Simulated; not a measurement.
## MnHg: which magnetic order is lowest

Does MnHg prefer parallel or opposed moments?

Method: PBEsol; plane-wave spin-polarised DFT, collinear, PAW, self-consistent single point; PAW set soft_1.

## 1. Starting point

Symmetry: P4/mmm, No. 123, tetragonal system. The conventional cell has a = 3.288 Å, b = 3.288 Å, c = 3.313 Å, α = 90.00°, β = 90.00°, γ = 90.00°. Mn has 8 Hg at 2.85 Å nearest. Nearest to Hg lie 8 Mn at 2.85 Å. Farther neighbours are not listed.

## 2. Start 1: ferro +

The first start has every moment pointing the same way.

input.yaml reads:

```yaml
crystal:
  lattice:
    - [3.288, 0.0, 0.0]
    - [0.0, 3.288, 0.0]
    - [0.0, 0.0, 3.313]
  atoms:
    - { symbol: Mn, position: [0.5, 0.5, 0.5], spin: 3.5 }
    - { symbol: Hg, position: [0.0, 0.0, 0.0] }
magnetization:
  spin_polarized: true
kpoints:
  mp_grid: { grid: [12, 12, 12] }
hamiltonian:
  xc: pbesol
  pseudopotentials: { kind: paw, paw: { folder: soft_1 }, xc_functional: pbe }
scf:
  occupations: { method: fermi_dirac, width: 0.1 }
  lower_state_search: "off"
checkpoint:
  write: ground.run
  compress: false
  write_wavefunctions: false
  write_every: 100000
```

Run with:

```bash
> dft run input.yaml --threads 4 --pin off --max-ram 8192MiB --backend cpu --events-out ev --progress --plain --runs-dir out
```

Numbers of over 12 decimals in the logs are rounded to 6 here.

The program printed:

```text
Engine: dft, aarch64-unknown-linux-gnu
Pseudopotentials: kind: paw
Pseudopotential: Mn, paw, valence charge 15, recommended cutoff 420 eV (normal), soft_1/Mn.paw
Pseudopotential: Hg, paw, valence charge 20, recommended cutoff 420 eV (normal), soft_1/Hg.paw
Functional definition: PBEsol
  exchange = pbesol_x
  correlation = pbesol_c
Crystal: 2 atoms, lattice volume = 35.817 Å³
Basis set: ecut = 420 eV, 739 PW (Γ)
Bands: 24, of which v1, the nominal top of the filled ones, is band 18 counted from 1 (17 counted from 0)
Symmetry: 16 space group operations
Space group: P4/mmm (ITA 123), of the structure as read, at distance tolerance 3.3e-5 Å
Magnetic group: BNS 123.339 (UNI 999), of the structure as read, at distance tolerance 3.3e-5 Å
k-points: 196 of 1728
Non-local potential: Mn, projectors of the file, l = 0: 3, l = 1: 2, l = 2: 3, l = 3: 1
Non-local potential: Hg, projectors of the file, l = 0: 3, l = 1: 2, l = 2: 2, l = 3: 1
PAW form: soft (Blöchl's): semilocal exchange-correlation on the pseudo side does not see the compensation charge
PAW frozen core: Mn, regenerated for the run's functional, and the local potential with it (the file was generated under x = pbe(κ = 0.804, μ = 0.219515), c = pbe(β = 0.066725))
PAW frozen core: Hg, regenerated for the run's functional, and the local potential with it (the file was generated under x = pbe(κ = 0.804, μ = 0.219515), c = pbe(β = 0.066725))
PAW one-centre angular grid: Mn, 590 points (default); XC on 64 Gauss nodes
PAW one-centre angular grid: Hg, 590 points (default); XC on 64 Gauss nodes
Initial density: superposition of atomic densities (chi_scale 0.1, normalization cell)
Starting moments: Σ|m| = 3.5 μB on 1 of 2 sites
Initial wavefunctions: pseudopotential atomic-orbital guess
Functional: x = pbesol(κ = 0.804, μ = 0.123457), c = pbesol(β = 0.046)
SCF iter   1: F=—  HF=-17539.032928 eV  |F-HF|=—  |Δ(HF+E_count)|=         —  Δρ=6.73e-2 (↑6.73e-2 ↓5.16e-2)  dr2=6.54e0  dr2_m=4.50e-2  M=3.369 μB ∫|m|=3.521 μB  β_m=0.30  ethr=3.10e-3  ⟨swp⟩=4.5  Hψ=34157  notcnv=0
preconditioner: auto → Kerker (q_TF=auto, 2.718 Å⁻¹)  [metal: Δε(μ)=0.004 eV  Ē_g=9.691 eV  σ=0.100 eV  W_gap=0.01  n_scr=18 (ndim 8)  ℏωp=27.0 eV  f_vac=0.000  D(μ)=2.79/eV (n_scr^D=26)]
spin=Collinear: Kerker preconditioning applied to the charge; magnetization (m = ρ↑ − ρ↓) channel mixes plain (no charge-response kernel on spin).
SCF iter   2: F=—  HF=-17538.280499 eV  |F-HF|=—  |Δ(HF+E_count)|=   7.52e-1  Δρ=2.64e-2 (↑2.64e-2 ↓2.25e-2)  dr2=9.12e-1  dr2_m=8.58e-2  M=3.583 μB ∫|m|=3.746 μB  β_m=0.30  ethr=3.10e-3  ⟨swp⟩=2.2  Hψ=17037  notcnv=0  defer=107
Mixer restart at iter 2: flushing history
spin-set hold released at iteration 2 (the charge has settled, or the pull on large starting moments outlasts its swing): the magnetisation degrees of freedom join the quasi-Newton model from the next iteration; the mixer history was flushed
SCF iter   3: F=—  HF=-17538.138232 eV  |F-HF|=—  |Δ(HF+E_count)|=   1.42e-1  Δρ=2.08e-2 (↑2.08e-2 ↓1.80e-2)  dr2=4.30e-1  dr2_m=7.24e-2  M=3.633 μB ∫|m|=3.811 μB  β_m=0.65  ethr=2.61e-3  ⟨swp⟩=2.0  Hψ=13888  notcnv=0  defer=84
SCF iter   4: F=—  HF=-17538.026362 eV  |F-HF|=—  |Δ(HF+E_count)|=   1.12e-1  Δρ=9.17e-3 (↑5.14e-3 ↓9.17e-3)  dr2=9.95e-3  dr2_m=1.46e-2  M=3.785 μB ∫|m|=4.003 μB  β_m=0.82  ethr=1.23e-3  ⟨swp⟩=2.1  Hψ=15369  notcnv=0  defer=85
SCF iter   5: F=—  HF=-17538.034087 eV  |F-HF|=—  |Δ(HF+E_count)|=   7.72e-3  Δρ=4.03e-3 (↑4.03e-3 ↓1.04e-3)  dr2=4.25e-3  dr2_m=1.04e-3  M=3.836 μB ∫|m|=4.061 μB  β_m=0.78  ethr=2.84e-5  ⟨swp⟩=2.5  Hψ=20053  notcnv=0  defer=75
SCF iter   6: F=—  HF=-17538.033758 eV  |F-HF|=—  |Δ(HF+E_count)|=   3.29e-4  Δρ=1.57e-3 (↑1.18e-3 ↓1.57e-3)  dr2=3.05e-3  dr2_m=2.84e-5  M=3.849 μB ∫|m|=4.074 μB  β_m=0.67  ethr=1.21e-5  ⟨swp⟩=2.0  Hψ=17210  notcnv=0  defer=75
SCF iter   7: F=—  HF=-17538.033188 eV  |F-HF|=—  |Δ(HF+E_count)|=   5.70e-4  Δρ=3.77e-4 (↑3.77e-4 ↓2.32e-4)  dr2=6.26e-5  dr2_m=5.64e-6  M=3.845 μB ∫|m|=4.071 μB  β_m=0.83  ethr=8.72e-6  ⟨swp⟩=1.8  Hψ=10509  notcnv=0  defer=75
SCF iter   8: F=—  HF=-17538.033221 eV  |F-HF|=—  |Δ(HF+E_count)|=   3.33e-5  Δρ=1.33e-4 (↑7.42e-5 ↓1.33e-4)  dr2=1.87e-5  dr2_m=1.65e-6  M=3.846 μB ∫|m|=4.071 μB  β_m=0.86  ethr=1.79e-7  ⟨swp⟩=2.0  Hψ=12064  notcnv=0  defer=75
SCF iter   9: F=—  HF=-17538.033222 eV  |F-HF|=—  |Δ(HF+E_count)|=   1.21e-6  Δρ=6.45e-5 (↑2.66e-5 ↓6.45e-5)  dr2=4.30e-6  dr2_m=1.76e-7  M=3.846 μB ∫|m|=4.071 μB  β_m=0.93  ethr=5.35e-8  ⟨swp⟩=1.8  Hψ=12213  notcnv=0  defer=75
SCF iter  10: F=-17538.033222 eV  HF=-17538.033222 eV  |F-HF|=5.75e-8  |Δ(HF+E_count)|=   4.48e-7  Δρ=6.12e-6 (↑5.64e-6 ↓6.12e-6)  dr2=7.68e-8  dr2_m=7.34e-10  M=3.846 μB ∫|m|=4.071 μB  ethr=2.86e-10  ⟨swp⟩=2.0  Hψ=26769  notcnv=0
SCF 1 converged in 10 iterations: F = -17538.033222 eV  dr2 = 7.68e-8
  greatest PAW one-centre occupation: 1.000 electrons in one spin orbital (limit 2), on the Hg atom at site 1 (counted from 0), in its partial waves of l = 0
SCF converged after 10 iterations
Magnetization: 3.8461 μB (19.4230 up, 15.5770 down)
Absolute magnetization: 4.0759 μB (∫|ρ↑−ρ↓|, with the PAW one-centre terms)
Spin contamination: 0.1325 ħ² per cell (⟨S²⟩ above its minimum at these occupations)
Per-site moments (μB) at R_I (Å): [(3.804486, 1.177575), (-0.023490, 1.177575)]
Free energy (F): -17538.033222 eV
Harris-Foulkes:  -17538.033222 eV  (|F-HF|=5.75e-8)
Internal energy: -17537.979140 eV  (E = F + TS)
E sigma→0 (E₀):  -17538.006181 eV
Entropy (-TS):   -0.054082 eV (-27.041 meV/atom)
Fermi energy:    16.331239 eV
--- Per-component energies (eV) ---
  E_band       = -590.542028
  E_kinetic    = 889.036047
  E_local      = -4416.694383  (includes V_loc(G=0)·N_el)
  E_nonlocal   = 551.768277
  E_hartree    = 1790.867166
  E_xc         = -315.952162
  E_vxc        = -386.393771  (∫ρ·V_xc dr)
  E_paw        = -11113.280070  (= ΣΔE_a)
  E_vpaw       = -809.992571  (= ΣTr[D̂ρ^β])
  E_aug_tail   = 0.000584  (compensation charges beyond the density's cutoff)
  E_ewald      = -4924.222958
  E_core_change = 0.498360  (= ΣΔE_core)
  E_smearing   = -0.054082  (= −TS)
  E_closure    = -0.000000  (closes the sum)
  Σ components = -17538.033222   (vs F -17538.033222, Δ=0.00e0)
```

Wall time 5.1 s (4 threads of Arm Neoverse V1, shared host); peak memory 0.48 GiB; 17 s of CPU time.

In the SCF lines HF is the Harris–Foulkes energy and dr2 the Hartree energy of the density residual, in eV; the loop may stop once dr2 is under the threshold and the program's other checks hold. Hψ counts applications of the Hamiltonian.

Site moment by atom:

| atom | site moment (μB) |
| --- | --- |
| Mn1 | 3.80 |
| Hg2 | -0.02 |

The run ends ferromagnetic, with moments up to 3.80 μB.

## 3. Order 2, typed as antiferro q=(1/2,1/2,1/2) +−

Wavevectors q are in fractions of the reciprocal vectors of the first cell as typed.

Opposed moments come next; the k mesh has the same density, so that energies compare.

The cell is doubled to 4 atoms to hold this order.

input.yaml, the sections that differ from step 2:

```yaml
crystal:
  lattice:
    - [6.576, 0.0, 0.0]
    - [3.288, 3.288, 0.0]
    - [3.288, 0.0, 3.313]
  atoms:
    - { symbol: Mn, position: [0.75, 0.5, 0.5], spin: 3.5 }
    - { symbol: Mn, position: [0.25, 0.5, 0.5], spin: -3.5 }
    - { symbol: Hg, position: [0.0, 0.0, 0.0] }
    - { symbol: Hg, position: [0.5, 0.0, 0.0] }
kpoints:
  mp_grid: { grid: [6, 12, 12] }
# magnetization, hamiltonian, scf, checkpoint: as in step 2
```

The program printed:

```text
[...]
Crystal: 4 atoms, lattice volume = 71.633 Å³
Basis set: ecut = 420 eV, 1411 PW (Γ)
Bands: 47, of which v1, the nominal top of the filled ones, is band 35 counted from 1 (34 counted from 0)
[... 1 set-up line left out ...]
[...]
k-points: 100 of 864
[...]
Starting moments: Σ|m| = 7 μB on 2 of 4 sites
Starting magnetic order: antiferromagnet; a translation exchanges its spin sublattices: spin-degenerate at every k-point
[...]
the translation (0.5, 0, 0) carries every atom to within crystal.symmetry.tolerance of an atom of its element with the starting moment reversed, but both spin channels are solved: the dense FFT box has an odd point count along it
SCF iter   1: F=—  HF=-35078.129183 eV  |F-HF|=—  |Δ(HF+E_count)|=         —  Δρ=5.75e-2 (↑5.75e-2 ↓5.75e-2)  dr2=1.20e1  dr2_m=9.86e-2  M=-0.000 μB ∫|m|=7.167 μB  β_m=0.30  ethr=3.10e-3  ⟨swp⟩=4.6  Hψ=29652  notcnv=0  defer=214
[...]
SCF iter  11: F=-35076.268628 eV  HF=-35076.268628 eV  |F-HF|=5.10e-8  |Δ(HF+E_count)|=   2.40e-7  Δρ=4.15e-6 (↑4.15e-6 ↓3.68e-6)  dr2=5.72e-8  dr2_m=3.71e-10  M=-0.000 μB ∫|m|=8.193 μB  ethr=1.43e-10  ⟨swp⟩=2.0  Hψ=24511  notcnv=0
SCF 1 converged in 11 iterations: F = -35076.268628 eV  dr2 = 5.72e-8
[...]
SCF converged after 11 iterations
Magnetization: -0.0000 μB (35.0000 up, 35.0000 down)
Absolute magnetization: 8.2186 μB (∫|ρ↑−ρ↓|, with the PAW one-centre terms)
[...]
Per-site moments (μB) at R_I (Å): [(3.839510, 1.177575), (-3.839534, 1.177575), (-3.6386940006998523e-7, 1.177575), (-3.6386939960991124e-7, 1.177575)]
Free energy (F): -35076.268628 eV
[...]
Internal energy: -35076.190484 eV  (E = F + TS)
E sigma→0 (E₀):  -35076.229556 eV
Entropy (-TS):   -0.078144 eV (-19.536 meV/atom)
Fermi energy:    16.361399 eV
[...]
```

Elapsed: 11 s, on 4 threads; peak memory 0.71 GiB.

Site moment by atom:

| atom | site moment (μB) |
| --- | --- |
| Mn1 | 3.84 |
| Mn2 | -3.84 |
| Hg3 | 0.00 |
| Hg4 | 0.00 |

The run ends antiferromagnetic, with moments up to 3.84 μB, 50.5 meV an atom below the first run in free energy.

## 4. Run 3 (antiferro q=(1/2,1/2,0) +−)

A self-consistent run from these starting moments shows which magnetic state they lead to.

The cell is doubled to 4 atoms to hold this order.

This run holds the same structure in another cell (c 4.668 → 3.313 Å, α 60.1 → 90.0°, β 45.2 → 90.0°).

input.yaml, the sections that differ from step 3:

```yaml
crystal:
  lattice:
    - [6.576, 0.0, 0.0]
    - [3.288, 3.288, 0.0]
    - [0.0, 0.0, 3.313]
  atoms:
    - { symbol: Mn, position: [0.0, 0.5, 0.5], spin: 3.5 }
    - { symbol: Mn, position: [0.5, 0.5, 0.5], spin: -3.5 }
    - { symbol: Hg, position: [0.0, 0.0, 0.0] }
    - { symbol: Hg, position: [0.5, 0.0, 0.0] }
# magnetization, kpoints, hamiltonian, scf, checkpoint: as in step 3
```

The program printed:

```text
[...]
Crystal: 4 atoms, lattice volume = 71.633 Å³
Basis set: ecut = 420 eV, 1419 PW (Γ)
Bands: 47, of which v1, the nominal top of the filled ones, is band 35 counted from 1 (34 counted from 0)
[... 1 set-up line left out ...]
[...]
k-points: 112 of 864
[...]
Starting moments: Σ|m| = 7 μB on 2 of 4 sites
[...]
Absolute magnetization: 8.0791 μB (∫|ρ↑−ρ↓|, with the PAW one-centre terms)
[...]
Per-site moments (μB) at R_I (Å): [(3.835588, 1.177575), (-3.835583, 1.177575), (2.1646553673316582e-7, 1.177575), (2.1646553706365377e-7, 1.177575)]
Free energy (F): -35075.937944 eV
[...]
Internal energy: -35075.828256 eV  (E = F + TS)
E sigma→0 (E₀):  -35075.883100 eV
Entropy (-TS):   -0.109687 eV (-27.422 meV/atom)
Fermi energy:    16.250576 eV
[...]
[key lines of the parts left out:]
SCF converged after 12 iterations
Magnetization: 0.0000 μB (35.0000 up, 35.0000 down)
```

It took 11 s on 4 threads; peak memory 0.74 GiB.

Site moment by atom:

| atom | site moment (μB) |
| --- | --- |
| Mn1 | 3.84 |
| Mn2 | -3.84 |
| Hg3 | 0.00 |
| Hg4 | 0.00 |

The run ends antiferromagnetic, with moments up to 3.84 μB, 32.1 meV an atom above the first run in free energy.

## 5. Start 4: antiferro q=(0,1/2,0) +−

The density is converged from the given moments; the state reached depends on that start.

This order needs a doubled cell of 4 atoms.

This run holds the same structure in another cell (a 6.576 → 3.288 Å, b 4.650 → 6.576 Å, γ 45.0 → 90.0°).

input.yaml, the sections that differ from step 4:

```yaml
crystal:
  lattice:
    - [3.288, 0.0, 0.0]
    - [0.0, 6.576, 0.0]
    - [0.0, 0.0, 3.313]
  atoms:
    - { symbol: Mn, position: [0.5, 0.25, 0.5], spin: 3.5 }
    - { symbol: Mn, position: [0.5, 0.75, 0.5], spin: -3.5 }
    - { symbol: Hg, position: [0.0, 0.0, 0.0] }
    - { symbol: Hg, position: [0.0, 0.5, 0.0] }
kpoints:
  mp_grid: { grid: [12, 6, 12] }
# magnetization, hamiltonian, scf, checkpoint: as in step 4
```

The program printed:

```text
[...]
Crystal: 4 atoms, lattice volume = 71.633 Å³
Basis set: ecut = 420 eV, 1437 PW (Γ)
Bands: 47, of which v1, the nominal top of the filled ones, is band 35 counted from 1 (34 counted from 0)
Symmetry: 8 space group operations
[...]
k-points: 196 of 864
[...]
Starting moments: Σ|m| = 7 μB on 2 of 4 sites
[...]
Absolute magnetization: 8.1634 μB (∫|ρ↑−ρ↓|, with the PAW one-centre terms)
[...]
Per-site moments (μB) at R_I (Å): [(3.819273, 1.177575), (-3.819282, 1.177575), (-2.5994158880554493e-7, 1.177575), (-2.599415890471446e-7, 1.177575)]
Free energy (F): -35076.158679 eV
[...]
Internal energy: -35076.053400 eV  (E = F + TS)
E sigma→0 (E₀):  -35076.106040 eV
Entropy (-TS):   -0.105280 eV (-26.320 meV/atom)
Fermi energy:    16.367642 eV
[...]
[key lines of the parts left out:]
SCF converged after 13 iterations
Magnetization: -0.0000 μB (35.0000 up, 35.0000 down)
```

Run time: 25 s. Hardware: 4 threads; peak memory 1 GiB; 97 s of CPU time.

The run ends antiferromagnetic, with moments up to 3.82 μB, 23.1 meV an atom below the first run in free energy.

## 6. Order 5, typed as antiferro q=(0,0,1/2) +−

The cell is doubled to 4 atoms to hold this order.

This run holds the same structure in another cell (b 6.576 → 3.288 Å, c 3.313 → 6.626 Å).

input.yaml, the sections that differ from step 5:

```yaml
crystal:
  lattice:
    - [3.288, 0.0, 0.0]
    - [0.0, 3.288, 0.0]
    - [0.0, 0.0, 6.626]
  atoms:
    - { symbol: Mn, position: [0.5, 0.5, 0.25], spin: 3.5 }
    - { symbol: Mn, position: [0.5, 0.5, 0.75], spin: -3.5 }
    - { symbol: Hg, position: [0.0, 0.0, 0.0] }
    - { symbol: Hg, position: [0.0, 0.0, 0.5] }
kpoints:
  mp_grid: { grid: [12, 12, 6] }
# magnetization, hamiltonian, scf, checkpoint: as in step 5
```

The program printed:

```text
[...]
Crystal: 4 atoms, lattice volume = 71.633 Å³
Basis set: ecut = 420 eV, 1447 PW (Γ)
Bands: 47, of which v1, the nominal top of the filled ones, is band 35 counted from 1 (34 counted from 0)
[... 1 set-up line left out ...]
[...]
k-points: 112 of 864
[...]
Starting moments: Σ|m| = 7 μB on 2 of 4 sites
[...]
Absolute magnetization: 8.1701 μB (∫|ρ↑−ρ↓|, with the PAW one-centre terms)
[...]
Per-site moments (μB) at R_I (Å): [(3.821234, 1.177575), (-3.821239, 1.177575), (-1.4033196111153728e-7, 1.177575), (-1.4033196132407733e-7, 1.177575)]
Free energy (F): -35076.158480 eV
[...]
Internal energy: -35076.052524 eV  (E = F + TS)
E sigma→0 (E₀):  -35076.105502 eV
Entropy (-TS):   -0.105957 eV (-26.489 meV/atom)
Fermi energy:    16.361578 eV
[...]
[key lines of the parts left out:]
SCF converged after 13 iterations
Magnetization: -0.0000 μB (35.0000 up, 35.0000 down)
```

The job ended after 14 s (4 threads; peak memory 0.74 GiB).

The run ends antiferromagnetic, with moments up to 3.82 μB, 23.0 meV an atom below the first run in free energy.

## 7. The states side by side

Lowest of the starts tried; no proof of the ground state. Ranking, by row:

| typed order | final state | order kept | energy over the lowest (meV an atom) | energy (meV a magnetic atom) | largest moment (μB) | net moment (μB a cell) | atoms |
| --- | --- | --- | --- | --- | --- | --- | --- |
| antiferro q=(1/2,1/2,1/2) +- | antiferromagnetic | yes | 0 | 0 | 3.84 | 0 | 4 |
| antiferro q=(0,1/2,0) +- | antiferromagnetic | yes | 27.49 | 54.97 | 3.819 | 0 | 4 |
| antiferro q=(0,0,1/2) +- | antiferromagnetic | yes | 27.54 | 55.07 | 3.821 | 0 | 4 |
| ferro + | ferromagnetic | yes | 50.55 | 101.1 | 3.804 | 3.846 | 2 |
| antiferro q=(1/2,1/2,0) +- | antiferromagnetic | yes | 82.67 | 165.3 | 3.836 | 0 | 4 |

## 8. Against a Heisenberg model

Couplings from a run on the lowest state (constrained moments), for some of the shells:

| pair | distance (Å) | mean J (meV) | range within the shell (meV) |
| --- | --- | --- | --- |
| Mn–Mn | 3.29 | 6.68 | 0 |
| Mn–Mn | 3.31 | 6.20 | 0 |
| Mn–Mn | 4.65 | 9.39 | 0 |
| Mn–Mn | 4.67 | 9.28 | 0 |
| Mn–Mn | 5.71 | -6.50 | 0 |
| Mn–Mn | 6.58 | 1.17 | 0 |
| Mn–Mn | 6.63 | 1.07 | 0 |
| Mn–Mn | 7.35 | 1.28 | 0 |
| Mn–Mn | 7.36 | 1.13 | 0 |
| Mn–Mn | 7.40 | 1.08 | 0 |
| Mn–Mn | 8.06 | -1.21 | 0 |
| Mn–Mn | 8.09 | -1.11 | 0 |

With E = −Σ J e·e over ordered pairs, summed pair by pair out to 11.88 Å, the orders cost (meV a magnetic atom):

| typed order | self-consistent | from the couplings |
| --- | --- | --- |
| antiferro q=(1/2,1/2,1/2) +- | 0.0 | 0.0 |
| antiferro q=(0,1/2,0) +- | 55.0 | 34.7 |
| antiferro q=(0,0,1/2) +- | 55.1 | 33.5 |
| ferro + | 101.1 | -16.2 |
| antiferro q=(1/2,1/2,0) +- | 165.3 | 169.7 |

## 9. What came out

```yaml
lowest_state_found: antiferromagnetic (typed antiferro q=(1/2,1/2,1/2) +−)
largest_site_moment_in_that_state: 3.84 μB
net_moment_a_cell_in_that_state: 0 μB
next_state: antiferromagnetic, 55.0 meV a magnetic atom higher
```

What this shows: Of the runs that finished, the antiferromagnetic state from the start «antiferro q=(1/2,1/2,1/2) +−» lies lowest, with moments up to 3.84 μB, 55 meV a magnetic atom below the next, another antiferromagnetic state. The moments on Mn change by no more than 1 % between the orders, so they keep their size. A coupling run on the lowest state with moments reads a negative rotation (-57 meV a cell at q = (0.00, 0.00, 0.25) of its cell, a point of a coarse mesh), so another order, collinear or not, may lie lower; for orders in the ranking the self-consistent energies outweigh this reading. The couplings rank the orders otherwise than the self-consistent runs; why was not tested.

**Limits.** Only free energies at a smearing of 0.1 eV are compared; with states at the Fermi level the differences shift at zero width. Only the starts of this study were tried; further patterns, canted and longer-period orders are not in the ranking. The cell is a database entry; whether it is the phase that this substance takes at low temperature was not checked, so the results belong to this structure alone. The program's own search for lower states was off in the run that this rests on.

[Logs and program files are shortened in this print: banners, set-up blocks, solver, clock and traceback lines can be left out without a mark of their own.]

[Logs are printed without paths, hosts, clocks, repeated set-up lines and the standing remarks that a program may print on its own settings, such as how far it seeks lower states.]

[Hosts, paths, dates, database ids (printed as entryN), source tags and the programs' standing remarks are cut or masked in the printed files.]

[Where a cell is said to come from a database of computed structures, the database is the Materials Project.]
